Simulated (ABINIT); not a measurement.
# How the form of the self-energy moves the gap of BaTe (Fm-3m), part 3 of 3

How much does the gap of BaTe (Fm-3m) depend on the approximation to the self-energy?

ABINIT 10.8.3.22 (patched build); LDA and many-body steps on it, plane waves. Known limits of the many-body steps: not at the basis limit; exchange with frozen shells missing; no spin-orbit coupling; coarse k mesh.

So far. Step 10 (One-shot Hartree-Fock): Against G0W0 in ABINIT (2×2×2 mesh, 77 bands, screening to 122.5 eV, Godby-Needs plasmon pole), the gap moves by +5.751 eV. Step 12 (G0W0, contour deformation): Against G0W0 in ABINIT (2×2×2 mesh, 77 bands, screening to 122.5 eV, Godby-Needs plasmon pole), the gap moves by −0.057 eV.

The database entry behind the starting cell differs from later determinations by our own check (about 0.2 % short), so it need not match the best structure at ambient conditions.

### Step 13. Screening, 2×2×2 mesh, 77 bands, screening to 122.5 eV

This step: RPA screening on LDA, plane waves, norm-conserving pseudopotentials.

Contents of run.abi:

```
acell 3*1.0 Angstrom
rprim 
  -0.000000000000 3.493000000000 3.493000000000
  3.493000000000 -0.000000000000 3.493000000000
  3.493000000000 3.493000000000 -0.000000000000
ntypat 2
znucl 56 52
natom 2
typat 1 2
xred 
  0.000000000000 0.000000000000 0.000000000000
  0.500000000000 0.500000000000 0.500000000000
pp_dirpath "pseudos"
pseudos "Ba.upf, Te.upf"
ecut 34
ngkpt 2 2 2
nshiftk 1
shiftk 0 0 0
kptopt 1
chksymbreak 0
istwfk *1
occopt 1
irdwfk 1
optdriver 3
nband 77
ecuteps 4.5
inclvkb 2
awtr 1
symchi 1
gwcalctyp 1
nfreqre 0
nfreqim 16
indata_prefix "in"
outdata_prefix "out"
tmpdata_prefix "tmp"
```

Launch:

```sh
$ abinit run.abi > log
```

Numbers of over 12 decimals in the logs are rounded to 6 here.

The log of the run:

```text
.Version 10.8.3.22 of ABINIT. v10.8.2 released Aug 2026.

 Symmetries : space group Fm -3 m (#225); Bravais cF (face-center cubic)
[... echo of the input left out ...]
== DATASET  1 ==================================================================
-   mpi_nproc: 1, omp_nthreads: -1 (-1 if OMP is not activated)

--- !DatasetInfo
iteration_state: {dtset: 1, }
dimensions: {natom: 2, nkpt: 3, mband: 77, nsppol: 1, nspinor: 1, nspden: 1, mpw: 5577, }
cutoff_energies: {ecut:  34.0, pawecutdg:  -1.0, }
[...]
No. of calculated frequencies >  15, stop printing
 For q-point:  0.000010 0.000020 0.000030
  dielectric constant =  12.9492
  dielectric constant without local fields =  15.6053

  Average fulfillment of the sum rule on Im[epsilon] for q-point    1 :     62.11  [%]
[... wings left out ...]
  q-point number  2        q = ( 0.500000, 0.000000, 0.000000) [r.l.u.]
--------------------------------------------------------------------------------
[... chi0 elements left out ...]
  [... further frequencies ...]

 No. of calculated frequencies >  15, stop printing
  Average fulfillment of the sum rule on Im[epsilon] for q-point    2 :     70.82  [%]

 [... 1 further q-points ...]
```

Wall time 21 s (1 MPI rank of Arm Neoverse V2, shared host); peak memory 0.29 GiB.

This step gave:

| Property | Result |
| --- | --- |
| ε∞ with local fields, on this mesh, along the program's q direction | 12.95 |
| the same without local fields | 15.61 |
| plasma frequency | 20.51 eV |
| plane waves in the screening matrix | 259 |

### Step 14. G0W0, analytic continuation

This step: G0W0 on LDA, plane waves, norm-conserving pseudopotentials.

run.abi: that of step 13 with these lines changed.

```diff
@@ -23,11 +23,18 @@
 irdwfk 1
-optdriver 3
+optdriver 4
 nband 77
+gwcalctyp 1
+ecutsigx 34
+symsigma 1
+nkptgw 2
+kptgw 
+  0.0000000000 0.0000000000 0.0000000000
+  0.5000000000 0.5000000000 0.0000000000
+bdgw 
+  11 17
+  12 15
 ecuteps 4.5
-inclvkb 2
-awtr 1
-symchi 1
-gwcalctyp 1
-nfreqre 0
-nfreqim 16
+irdscr 1
+nomegasi 12
+omegasimax 25 eV
 indata_prefix "in"
```

Launch:

```sh
$ abinit run.abi > log
```

The log of the run:

```text
.Version 10.8.3.22 of ABINIT. v10.8.2 released Aug 2026.

 Symmetries : space group Fm -3 m (#225); Bravais cF (face-center cubic)
[... echo of the input left out ...]
== DATASET  1 ==================================================================
-   mpi_nproc: 1, omp_nthreads: -1 (-1 if OMP is not activated)

--- !DatasetInfo
iteration_state: {dtset: 1, }
dimensions: {natom: 2, nkpt: 3, mband: 77, nsppol: 1, nspinor: 1, nspden: 1, mpw: 5577, }
cutoff_energies: {ecut:  34.0, pawecutdg:  -1.0, }
[...]
Band     E0 <VxcDFT>   SigX SigC(E0)      Z dSigC/dE  Sig(E)    E-E0       E
[...]
15   3.734 -10.586  -5.526  -3.528   0.830  -0.203  -9.316   1.270   5.004
       15   0.000   0.000   0.000  -0.109  -0.036  -0.053  -0.154  -0.154  -0.154

== END DATASET(S) ==============================================================
================================================================================

 -outvars: echo values of variables after computation  --------
           etotal      0.0000000000E+00
            nband          77
             nkpt           3
          spgroup         225
 [... the other variables as echoed above ...]

 Calculation completed.
```

Run time: 12 s. Hardware: 1 MPI rank; peak memory 0.36 GiB.

This step gave:

- G0W0 gap on the points computed: 2.401 eV
- starting gap on the mesh: 1.423 eV
- k of the valence top: 0, 0, 0
- k of the conduction bottom: 0.5, 0.5, 0
- least direct G0W0 gap on the computed points: 2.84 eV

Against G0W0 in ABINIT (2×2×2 mesh, 77 bands, screening to 122.5 eV, Godby-Needs plasmon pole), the gap moves by −0.259 eV.

### Step 15. Side by side

Times are wall times on 1 MPI rank of Arm Neoverse V2, shared host, good to a factor of about two. A run's time includes the screening step that it read.

```csv
run,mesh,bands,screening cutoff (eV),DFT gap (eV),gap on the mesh (eV),direct (eV),ε∞ used,time
"G0W0, Godby-Needs plasmon pole",2×2×2,77,122.5,1.423,2.660,3.038,12.95,22 s
"G0W0, Hybertsen-Louie plasmon pole",2×2×2,77,122.5,1.423,2.668,3.056,12.95,22 s
"G0W0, von der Linden-Horsch plasmon pole",2×2×2,77,122.5,1.423,2.707,3.102,12.95,17 s
"G0W0, Engel-Farid plasmon pole",2×2×2,77,122.5,1.423,2.679,3.063,12.95,17 s
one-shot SEX,2×2×2,77,122.5,1.423,1.399,1.932,12.95,14 s
one-shot COHSEX,2×2×2,77,122.5,1.423,3.338,3.712,12.95,14 s
one-shot Hartree-Fock,2×2×2,-,-,1.423,8.411,8.758,-,3.3 s
"G0W0, contour deformation",2×2×2,77,122.5,1.423,2.603,2.982,13.14,25 s
"G0W0, analytic continuation",2×2×2,77,122.5,1.423,2.401,2.840,12.95,33 s
```

### Step 16. Summary of results

```
G0W0, Godby-Needs plasmon pole           : 2.660 eV
G0W0, Hybertsen-Louie plasmon pole       : 2.668 eV
G0W0, von der Linden-Horsch plasmon pole : 2.707 eV
G0W0, Engel-Farid plasmon pole           : 2.679 eV
one-shot SEX                             : 1.399 eV
one-shot COHSEX                          : 3.338 eV
one-shot Hartree-Fock                    : 8.411 eV
G0W0, contour deformation                : 2.603 eV
G0W0, analytic continuation              : 2.401 eV
known limits                             : not at the basis limit; exchange with frozen shells missing; no spin-orbit coupling; coarse k mesh
```

In words: G0W0, Hybertsen-Louie plasmon pole: +0.008 eV against G0W0, Godby-Needs plasmon pole. G0W0, von der Linden-Horsch plasmon pole: +0.047 eV against G0W0, Godby-Needs plasmon pole. G0W0, Engel-Farid plasmon pole: +0.019 eV against G0W0, Godby-Needs plasmon pole. One-shot SEX: −1.261 eV against G0W0, Godby-Needs plasmon pole. One-shot COHSEX: +0.678 eV against G0W0, Godby-Needs plasmon pole. One-shot Hartree-Fock: +5.751 eV against G0W0, Godby-Needs plasmon pole. G0W0, contour deformation: −0.057 eV against G0W0, Godby-Needs plasmon pole. G0W0, analytic continuation: −0.259 eV against G0W0, Godby-Needs plasmon pole. Bare exchange alone opens the gap to 8.41 eV; against G0W0, correlation takes back 5.75 eV. Static COHSEX lies above G0W0: it lacks the factor Z and overstates the Coulomb hole of the filled states. Bands and cutoff are finite, so the gap is not at the basis limit. The miss can reach some tenths of an eV and take either sign; the mesh is an error of its own. In the G0W0 runs levels were corrected at 2 k points alone, so a gap called «on the mesh» is the least over those, and an edge elsewhere would be missed. The 2×2×2 mesh is coarse for this cell, which bears on the long-range parts of exchange and screening. The norm-conserving file of at least one element keeps a d shell over frozen s and p shells of the same row. Exchange with those shells is missing from the self-energy, an error of 0.3 to 0.9 eV in cases checked, whose sign depends on which edge lies on those atoms. The many-body steps are scalar-relativistic: spin-orbit coupling is not in them.

[Paths, hosts, dates, memory and timing lines, banners, echoed tables and standing remarks are left out of the program output.]

[Logs are printed without paths, hosts, clocks, repeated set-up lines and the standing remarks that a program may print on its own settings, such as how far it seeks lower states.]

[Runs of the session that timed out or met a known fault of the program may be left out.]

[Hosts, paths, dates, database ids (printed as entryN), source tags and the programs' standing remarks are cut or masked in the printed files.]

[G0W0 gaps are taken among the corrected bands and points alone; a level outside them can change the order at an edge.]

[Where the unnamed code stands beside ABINIT at settings called matched, ABINIT's density can come from a denser mesh and the files from another edition; pairs whose starting gaps differed by over 0.03 eV were left out, so agreement reads better than it is.]
